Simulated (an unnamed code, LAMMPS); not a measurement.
# Structural relaxation of glassy 43SiO2-23Al2O3-34BaO (mol %) (109 atoms)

Wanted: the relaxed structure of glassy 43SiO2-23Al2O3-34BaO (mol %) (109 atoms) and its electronic structure.

Main program and level: unnamed code; Kohn-Sham DFT, PBE, PAW (set soft_2), plane waves.

Report form: the programs' logs are mostly left out.

### 1. The structure

The cell holds 109 atoms: 15 Si, 16 Al, 12 Ba and 66 O. Cell: a = 11.621 Å, b = 11.621 Å, c = 11.621 Å, α = 90.0°, β = 90.0°, γ = 90.0°. 109 atoms (15 Si, 16 Al, 12 Ba, 66 O) placed at random at 3.69 g/cm³, melted at 4000 K for 10 ps at fixed volume with the Morse and Coulomb pair potential with partial charges (Pedone, Malavasi, Menziani, Cormack and Segre, J. Phys. Chem. B 110, 11780 (2006)). Quenched from 4000 K to 300 K at 50 K/ps and fixed volume, held 10 ps at zero pressure.

What the set-up can't give: The quench rate of 50 K/ps is many orders above laboratory rates, so the cell is likely richer in defects and strain than a real sample. The network of bonds at the start is that of the classical potential that made the cell. The Brillouin zone is sampled at Γ only, in a cell whose shortest periodic width is 12 Å. No spin–orbit coupling is included, so levels derived from the heavy atoms are approximate.

### 2. Making the structure

A classical potential supplies the starting structure, since it reaches far longer times than DFT.

This step: classical MD, Morse and Coulomb pair potential with partial charges (Pedone, Malavasi, Menziani, Cormack and Segre, J. Phys. Chem. B 110, 11780 (2006)) (LAMMPS 22 Jul 2025 - Update 4).

The input, in.lmp:

```
# melt-quench of Si15Al16Ba12O66
units metal
atom_style charge
boundary p p p
region box block 0 11.7018 0 11.7018 0 11.7018
create_box 4 box
mass 1 28.0850   # Si
mass 2 26.9815   # Al
mass 3 137.3270   # Ba
mass 4 15.9990   # O
create_atoms 1 random 15 815639 NULL overlap 1.5 maxtry 2000
create_atoms 2 random 16 815646 NULL overlap 1.5 maxtry 2000
create_atoms 3 random 12 815653 NULL overlap 1.5 maxtry 2000
create_atoms 4 random 66 815660 NULL overlap 1.5 maxtry 2000
pair_style hybrid/overlay pedone 5.5 coul/long 8.0
pair_coeff * * coul/long
pair_coeff 1 4 pedone 0.340554 2.006700 2.100000 1   # Si-O
pair_coeff 2 4 pedone 0.361581 1.900442 2.164818 0.9   # Al-O
pair_coeff 3 4 pedone 0.065011 1.547596 3.393410 5   # Ba-O
pair_coeff 4 4 pedone 0.042395 1.379316 3.618701 22   # O-O
set type 1 charge 2.4
set type 2 charge 1.8
set type 3 charge 1.2
set type 4 charge -1.2
kspace_style pppm 1.0e-4
neigh_modify delay 0 every 1 check yes
thermo_style custom step time temp pe press density
thermo_modify norm yes
timestep 0.002
thermo 100
min_style cg
minimize 1e-4 1e-4 200 2000
reset_timestep 0
velocity all create 4000 815640 mom yes dist gaussian
# [... 11 lines left out ...]
fix md all nvt temp 4000 300 0.2
run 37000 post no
unfix md
thermo 1666
fix md all npt temp 300 300 0.2 iso 0 0 2
run 5000 post no
unfix md
write_dump all custom glass.dump id type xs ys zs modify sort id
```

Run with:

```sh
$ lmp -in in.lmp -log none -nocite
```

### 3. Single point at the start

The forces at the start show how far the geometry lies from a minimum of this functional.

The input, input.yaml:

```yaml
crystal:
  lattice:
    - [11.62145, 0.0, 0.0]
    - [0.0, 11.62145, 0.0]
    - [0.0, 0.0, 11.62145]
  atoms:
    - { symbol: Si, position: [0.78288, 0.19385, 0.29656] }
    - { symbol: Si, position: [0.80207, 0.79395, 0.03293] }
    - { symbol: Si, position: [0.21759, 0.10452, 0.0902] }
    - { symbol: Si, position: [0.59002, 0.84745, 0.87033] }
    - { symbol: Si, position: [0.57255, 0.0851, 0.20437] }
    - { symbol: Si, position: [0.40856, 0.20743, 0.37557] }
    - { symbol: Si, position: [0.92188, 0.18265, 0.06225] }
    - { symbol: Si, position: [0.35328, 0.64206, 0.76818] }
    - { symbol: Si, position: [0.18366, 0.567, 0.14627] }
    - { symbol: Si, position: [0.33813, 0.74704, 0.28131] }
    - { symbol: Si, position: [0.56179, 0.15097, 0.57276] }
    - { symbol: Si, position: [0.04578, 0.52435, 0.60634] }
    - { symbol: Si, position: [0.32264, 0.34477, 0.15794] }
    - { symbol: Si, position: [0.05054, 0.34399, 0.92476] }
    - { symbol: Si, position: [0.99838, 0.95017, 0.66775] }
    - { symbol: Al, position: [0.02763, 0.27496, 0.6763] }
    - { symbol: Al, position: [0.01251, 0.94706, 0.95351] }
    - { symbol: Al, position: [0.65598, 0.29725, 0.02409] }
    - { symbol: Al, position: [0.56772, 0.63622, 0.66245] }
    - { symbol: Al, position: [0.3215, 0.46711, 0.92698] }
    - { symbol: Al, position: [0.79654, 0.84982, 0.28551] }
    - { symbol: Al, position: [0.16496, 0.08799, 0.81496] }
    - { symbol: Al, position: [0.84672, 0.16157, 0.55353] }
    - { symbol: Al, position: [0.90642, 0.61229, 0.18512] }
    - { symbol: Al, position: [0.427, 0.90764, 0.08113] }
    - { symbol: Al, position: [0.26705, 0.87543, 0.88101] }
    - { symbol: Al, position: [0.23471, 0.20641, 0.56916] }
    - { symbol: Al, position: [0.70732, 0.45076, 0.23486] }
    - { symbol: Al, position: [0.53344, 0.36114, 0.76367] }
    - { symbol: Al, position: [0.59252, 0.66982, 0.37675] }
    - { symbol: Al, position: [0.24942, 0.37107, 0.73788] }
    - { symbol: Ba, position: [0.78666, 0.13873, 0.8079] }
    - { symbol: Ba, position: [0.0528, 0.65094, 0.85383] }
    - { symbol: Ba, position: [0.07304, 0.04856, 0.38122] }
    - { symbol: Ba, position: [0.33999, 0.87456, 0.58149] }
    - { symbol: Ba, position: [0.03651, 0.75564, 0.44118] }
    - { symbol: Ba, position: [0.7805, 0.44893, 0.49155] }
    - { symbol: Ba, position: [0.35366, 0.501, 0.44659] }
    - { symbol: Ba, position: [0.52654, 0.6209, 0.08407] }
    - { symbol: Ba, position: [0.71544, 0.87263, 0.56007] }
    - { symbol: Ba, position: [0.03651, 0.33822, 0.31493] }
    - { symbol: Ba, position: [0.44236, 0.13811, 0.89104] }
    - { symbol: Ba, position: [0.76557, 0.51959, 0.85935] }
    - { symbol: O, position: [0.38942, 0.40572, 0.05616] }
    - { symbol: O, position: [0.46342, 0.11983, 0.28499] }
    - { symbol: O, position: [0.85531, 0.19512, 0.4118] }
    - { symbol: O, position: [0.51068, 0.22255, 0.47024] }
    - { symbol: O, position: [0.68305, 0.79374, 0.95622] }
    - { symbol: O, position: [0.89351, 0.72061, 0.29282] }
    - { symbol: O, position: [0.12332, 0.08053, 0.17523] }
    - { symbol: O, position: [0.46174, 0.85369, 0.94136] }
    - { symbol: O, position: [0.62175, 0.5345, 0.30918] }
    - { symbol: O, position: [0.03986, 0.4918, 0.47184] }
    - { symbol: O, position: [0.80226, 0.24339, 0.01299] }
    - { symbol: O, position: [0.58892, 0.7621, 0.76053] }
    - { symbol: O, position: [0.09868, 0.40938, 0.68124] }
    - { symbol: O, position: [0.37932, 0.32843, 0.28575] }
    - { symbol: O, position: [0.05008, 0.99373, 0.8001] }
    - { symbol: O, position: [0.84959, 0.4942, 0.23739] }
    - { symbol: O, position: [0.2735, 0.528, 0.77373] }
    - { symbol: O, position: [0.62524, 0.64869, 0.52303] }
    - { symbol: O, position: [0.43327, 0.59915, 0.8757] }
    - { symbol: O, position: [0.91198, 0.05628, 0.63247] }
    - { symbol: O, position: [0.25781, 0.6332, 0.24446] }
    - { symbol: O, position: [0.39189, 0.36222, 0.81946] }
    - { symbol: O, position: [0.21123, 0.43043, 0.18839] }
    - { symbol: O, position: [0.69976, 0.13768, 0.57653] }
    - { symbol: O, position: [0.58474, 0.17735, 0.09481] }
    - { symbol: O, position: [0.30377, 0.33948, 0.58378] }
    - { symbol: O, position: [0.53756, 0.23545, 0.68517] }
    - { symbol: O, position: [0.05013, 0.5971, 0.14736] }
    - { symbol: O, position: [0.88297, 0.28638, 0.61867] }
    - { symbol: O, position: [0.1786, 0.11659, 0.9597] }
    - { symbol: O, position: [0.23759, 0.57249, 0.02096] }
    - { symbol: O, position: [0.01846, 0.24404, 0.8271] }
    - { symbol: O, position: [0.41575, 0.65345, 0.65035] }
    - { symbol: O, position: [0.92857, 0.84422, 0.6828] }
    - { symbol: O, position: [0.10235, 0.95089, 0.58387] }
    [... 25 atom lines left out ...]
    - { symbol: O, position: [0.08669, 0.21651, 0.54956] }
    - { symbol: O, position: [0.97411, 0.44775, 0.90712] }
    - { symbol: O, position: [0.28277, 0.21972, 0.12478] }
    - { symbol: O, position: [0.25804, 0.82757, 0.36044] }
    - { symbol: O, position: [0.5094, 0.02587, 0.56546] }
    - { symbol: O, position: [0.18282, 0.37455, 0.90745] }
kpoints:
  mp_grid: { grid: [1, 1, 1] }
hamiltonian:
  xc: pbe
scf:
  occupations: { method: fixed }
output:
  forces: true
  stress: true
  populations: true
  dos:
    method: { smearing: { sigma: 0.15 } }
    de: 0.1
    projected: { site_lists: { Al: [Al], Ba: [Ba], O: [O], Si: [Si] } }
  eigenvalues: true
```

Run with:

```sh
$ dft run input.yaml --threads 4 --pin off --max-ram 8192MiB --backend cpu --events-out ev --progress --plain --runs-dir out
```

Wall time 10 s (4 threads of AMD EPYC 9R45, shared host); peak memory 2.2 GiB; 38 s of CPU time.

Numbers from this run:

| Item | Value |
| --- | --- |
| free energy | -127122.0564 eV |
| free energy per atom | -1166.2574 eV/atom |
| SCF cycles | 10 |
| pressure | 5.97 GPa |
| r.m.s. force component | 1.35 eV/Å |
| longest force | 6.098 eV/Å |
| Fermi energy | 5.803 eV |
| gap (highest filled to lowest empty level) | 3.081 eV |
| spilling of the projection | 0.01283 |

The r.m.s. force component of 1.3 eV/Å and the pressure of 6.0 GPa set the starting point.

Neighbours are counted within 2.23 Å (O-Al), 2.12 Å (O-Si), 3.29 Å (O-Ba).

Length of the force by element and coordination:

| element | coordination | atoms | mean length of the force (eV/Å) | spread | least | most |
| --- | --- | --- | --- | --- | --- | --- |
| Al | all | 16 | 1.76 | 0.890 | 0.713 | 3.96 |
| Al | 3 | 1 | 1.08 | 0 | 1.08 | 1.08 |
| Al | 4 | 13 | 1.95 | 0.878 | 0.851 | 3.96 |
| Al | 6 | 2 | 0.841 | 0.128 | 0.713 | 0.969 |
| Ba | all | 12 | 0.918 | 0.245 | 0.480 | 1.19 |
| Ba | 5 | 1 | 0.970 | 0 | 0.970 | 0.970 |
| Ba | 6 | 3 | 0.928 | 0.211 | 0.644 | 1.15 |
| Ba | 7 | 3 | 0.757 | 0.242 | 0.480 | 1.07 |
| Ba | 8 | 5 | 0.998 | 0.244 | 0.524 | 1.19 |
| O | all | 66 | 2.07 | 1.23 | 0.313 | 6.10 |
| O | 2 | 8 | 2.23 | 1.47 | 0.313 | 4.67 |
| O | 3 | 39 | 2.05 | 1.28 | 0.317 | 6.10 |
| O | 4 | 17 | 2.13 | 1.01 | 0.542 | 3.71 |
| O | 5 | 2 | 1.25 | 0.307 | 0.940 | 1.55 |
| Si | all | 15 | 2.83 | 1.14 | 1.01 | 4.22 |

### 4. Relaxation

The atoms are relaxed in the fixed cell, aiming at the force tolerance of the input.

input.yaml, the sections that differ from step 3:

```yaml
output:
  forces: true
relax:
  f_tol: 0.05
  max_steps: 200
# crystal, kpoints, hamiltonian, scf: as in step 3
```

It took 86 s on 4 threads; peak memory 2 GiB.

Relaxation path:

| step | energy less that of the first step (eV) | largest force component (eV/Å) |
| --- | --- | --- |
| 1 | 0.0000 | 5.0631 |
| 2 | -5.6229 | 2.6327 |
| 3 | -8.5742 | 1.0801 |
| 4 | -9.6550 | 0.6063 |
| 5 | -10.0260 | 0.3731 |
| 6 | -10.2476 | 0.3304 |
| 7 | -10.4848 | 0.1559 |
| 8 | -10.5042 | 0.6401 |
| 9 | -10.6469 | 0.1474 |
| 10 | -10.7043 | 0.1337 |
| 11 | -10.7151 | 0.1937 |
| 12 | -10.7490 | 0.1017 |
| 13 | -10.7691 | 0.0822 |
| 14 | -10.7760 | 0.0783 |
| 15 | -10.7506 | 0.1184 |
| 16 | -10.7804 | 0.0569 |
| 17 | -10.7688 | 0.1145 |
| 18 | -10.7812 | 0.0591 |
| 19 | -10.7825 | 0.0240 |

Relaxation steps 15, 17 were tried and not accepted.

The atoms that moved most (Å):

| atom | dx | dy | dz | length |
| --- | --- | --- | --- | --- |
| Ba38 | -0.604 | 0.599 | 0.540 | 1.008 |
| O100 | 0.859 | 0.064 | -0.511 | 1.002 |
| O108 | -0.512 | 0.434 | 0.612 | 0.908 |
| O91 | -0.308 | 0.503 | -0.529 | 0.792 |
| O53 | -0.693 | -0.064 | 0.094 | 0.702 |
| O71 | 0.317 | -0.138 | 0.543 | 0.644 |
| O79 | -0.036 | -0.383 | -0.493 | 0.625 |
| O50 | 0.362 | -0.438 | 0.103 | 0.577 |

The relaxation changed the energy by -98.9 meV/atom, and atoms moved by 0.35 Å r.m.s., 1.0 Å at most.

### 5. Structure statistics after relaxation

Bonds before and after, by the cutoffs listed below:

| pair | bonds before | bonds after | mean before (Å) | mean after (Å) | spread before (Å) | spread after (Å) |
| --- | --- | --- | --- | --- | --- | --- |
| O-Al | 69 | 70 | 1.806 | 1.816 | 0.139 | 0.099 |
| O-Si | 60 | 60 | 1.611 | 1.644 | 0.056 | 0.033 |
| O-Ba | 103 | 103 | 2.997 | 2.926 | 0.268 | 0.284 |

Density 3.76 g/cm³, 14.40 Å³ an atom.

Pair distribution functions g(r), in bins of 0.2 Å:

| r (Å) | total | O-O | O-Al | O-Si | O-Ba | Al-Al | Al-Si |
| --- | --- | --- | --- | --- | --- | --- | --- |
| 1.50 | 0.13 | 0.00 | 0.00 | 0.77 | 0.00 | 0.00 | 0.00 |
| 1.70 | 3.87 | 0.00 | 9.35 | 13.23 | 0.00 | 0.00 | 0.00 |
| 1.90 | 0.50 | 0.00 | 2.83 | 0.00 | 0.00 | 0.00 | 0.00 |
| 2.10 | 0.09 | 0.00 | 0.53 | 0.00 | 0.00 | 0.00 | 0.00 |
| 2.30 | 0.00 | 0.00 | 0.00 | 0.00 | 0.00 | 0.00 | 0.00 |
| 2.50 | 0.48 | 0.71 | 0.00 | 0.00 | 1.62 | 0.00 | 0.00 |
| 2.70 | 2.16 | 4.55 | 0.23 | 0.00 | 2.98 | 1.39 | 0.38 |
| 2.90 | 1.14 | 1.90 | 0.00 | 0.08 | 2.25 | 2.89 | 0.63 |
| 3.10 | 1.02 | 1.01 | 0.49 | 0.33 | 1.57 | 3.54 | 4.11 |
| 3.30 | 0.95 | 0.65 | 0.54 | 0.91 | 0.73 | 2.21 | 4.05 |
| 3.50 | 1.01 | 0.73 | 1.24 | 1.40 | 0.59 | 1.24 | 0.22 |
| 3.70 | 0.77 | 0.48 | 0.98 | 1.02 | 0.46 | 0.00 | 0.38 |
| 3.90 | 0.95 | 0.58 | 1.17 | 1.24 | 0.57 | 0.00 | 0.52 |
| 4.10 | 0.97 | 0.61 | 1.34 | 1.62 | 0.56 | 0.00 | 0.45 |
| 4.30 | 1.29 | 0.71 | 2.23 | 1.94 | 1.11 | 0.26 | 0.71 |
| 4.50 | 0.95 | 0.87 | 1.24 | 0.72 | 1.48 | 0.47 | 0.26 |
| 4.70 | 0.94 | 1.12 | 0.78 | 0.46 | 1.40 | 1.09 | 0.82 |
| 4.90 | 1.07 | 1.50 | 0.49 | 0.97 | 1.02 | 1.62 | 1.07 |
| 5.10 | 1.08 | 1.44 | 0.55 | 0.82 | 1.42 | 0.56 | 1.40 |
| 5.30 | 1.00 | 1.23 | 0.84 | 0.52 | 1.36 | 1.05 | 1.29 |
| 5.50 | 0.91 | 0.94 | 0.80 | 1.15 | 0.86 | 0.33 | 0.94 |
| 5.70 | 0.94 | 0.90 | 0.98 | 0.97 | 0.78 | 1.20 | 1.44 |

Bonds by pair of elements; cutoffs follow the first minimum of g(r), held within bounds set by covalent radii, and pairs that aren't listed don't count as bonded:

| pair A-B | cutoff (Å) | bonds | mean length (Å) | spread (Å) | shortest (Å) | B about A | A about B |
| --- | --- | --- | --- | --- | --- | --- | --- |
| O-Al | 2.49 | 70 | 1.82 | 0.099 | 1.71 | 1.06 | 4.38 |
| O-Si | 2.08 | 60 | 1.64 | 0.033 | 1.57 | 0.909 | 4 |
| O-Ba | 3.58 | 103 | 2.93 | 0.284 | 2.41 | 1.56 | 8.58 |

How many atoms have how many bonded neighbours:

| element | mean | 2 | 3 | 4 | 5 | 6 | 7 | 8 | 9 | 10 | 11 |
| --- | --- | --- | --- | --- | --- | --- | --- | --- | --- | --- | --- |
| Al | 4.38 | 0 | 0 | 12 | 2 | 2 | 0 | 0 | 0 | 0 | 0 |
| Ba | 8.58 | 0 | 0 | 0 | 0 | 0 | 3 | 4 | 1 | 3 | 1 |
| O | 3.53 | 7 | 21 | 34 | 4 | 0 | 0 | 0 | 0 | 0 | 0 |
| Si | 4 | 0 | 0 | 15 | 0 | 0 | 0 | 0 | 0 | 0 | 0 |

Bond angles (no mean is given where the spread exceeds 20°):

| angle | count | mean (°) | spread (°) |
| --- | --- | --- | --- |
| O-Al-O | 122 | - | - |
| Al-O-Ba | 100 | 101 | 15.2 |
| O-Si-O | 90 | 109 | 5.2 |
| Ba-O-Si | 85 | 108 | 19.4 |

Oxygen atoms by the number of network formers (Si, P, Ge, B, Al, As, Ga) bound to them:

| network formers bound to O | O atoms | per cent |
| --- | --- | --- |
| 0 | 0 | 0 |
| 1 | 11 | 16.7 |
| 2 | 46 | 69.7 |
| 3 | 9 | 13.6 |

Network units: each former by its oxygen neighbours and how many of them bridge to another former:

| former | O neighbours | bridging O | atoms |
| --- | --- | --- | --- |
| Si | 4 | 1 | 1 |
| Si | 4 | 2 | 1 |
| Si | 4 | 3 | 5 |
| Si | 4 | 4 | 8 |
| Al | 4 | 3 | 1 |
| Al | 4 | 4 | 11 |
| Al | 5 | 5 | 2 |
| Al | 6 | 6 | 2 |

Bond length by coordination (bonds to H left out):

| element | coordination | atoms | mean bond length (Å) |
| --- | --- | --- | --- |
| Al | 4 | 12 | 1.77 |
| Al | 5 | 2 | 1.89 |
| Al | 6 | 2 | 1.94 |
| Ba | 7 | 3 | 2.86 |
| Ba | 8 | 4 | 2.89 |
| Ba | 9 | 1 | 2.93 |
| Ba | 10 | 3 | 2.97 |
| Ba | 11 | 1 | 3.04 |
| O | 2 | 7 | 1.71 |
| O | 3 | 21 | 2.09 |
| O | 4 | 34 | 2.36 |
| O | 5 | 4 | 2.52 |

Rings of the network by King's shortest-path rule, up to 12 atoms, one path for each pair of neighbours; H, halogens, alkali and alkaline-earth atoms are left out, and the last column divides by all other atoms, bonded or not:

| ring size (atoms) | rings | per network atom |
| --- | --- | --- |
| 4 | 6 | 0.062 |
| 6 | 14 | 0.144 |
| 8 | 15 | 0.155 |
| 10 | 16 | 0.165 |
| 12 | 10 | 0.103 |

For some of the pairs, g(r) has its first main peak near 2.7 Å (O-O), 1.8 Å (O-Al), 1.6 Å (O-Si), 2.8 Å (O-Ba), 3.0 Å (Al-Al) and 3.2 Å (Al-Si). By these cutoffs 75 % of Al atoms have 4, 33 % of Ba atoms have 8, 52 % of O atoms have 4 and all Si atoms have 4 bonded neighbours. 70 % of the oxygens bridge two formers (Si and Al) and 17 % are non-bridging; 14 % join three. The commonest Al unit has 4 oxygens, 4 of them shared with other formers (11 of 16 atoms). Rings of 10 atoms are the most common (26 % of those counted); sizes run from 4 to 12, where the search stops.

(Part 1 of 2 ends here.)

[Logs are printed without paths, hosts, clocks, repeated set-up lines and the standing remarks that a program may print on its own settings, such as how far it seeks lower states.]

[Hosts, paths, dates, database ids (printed as entryN), source tags and the programs' standing remarks are cut or masked in the printed files.]
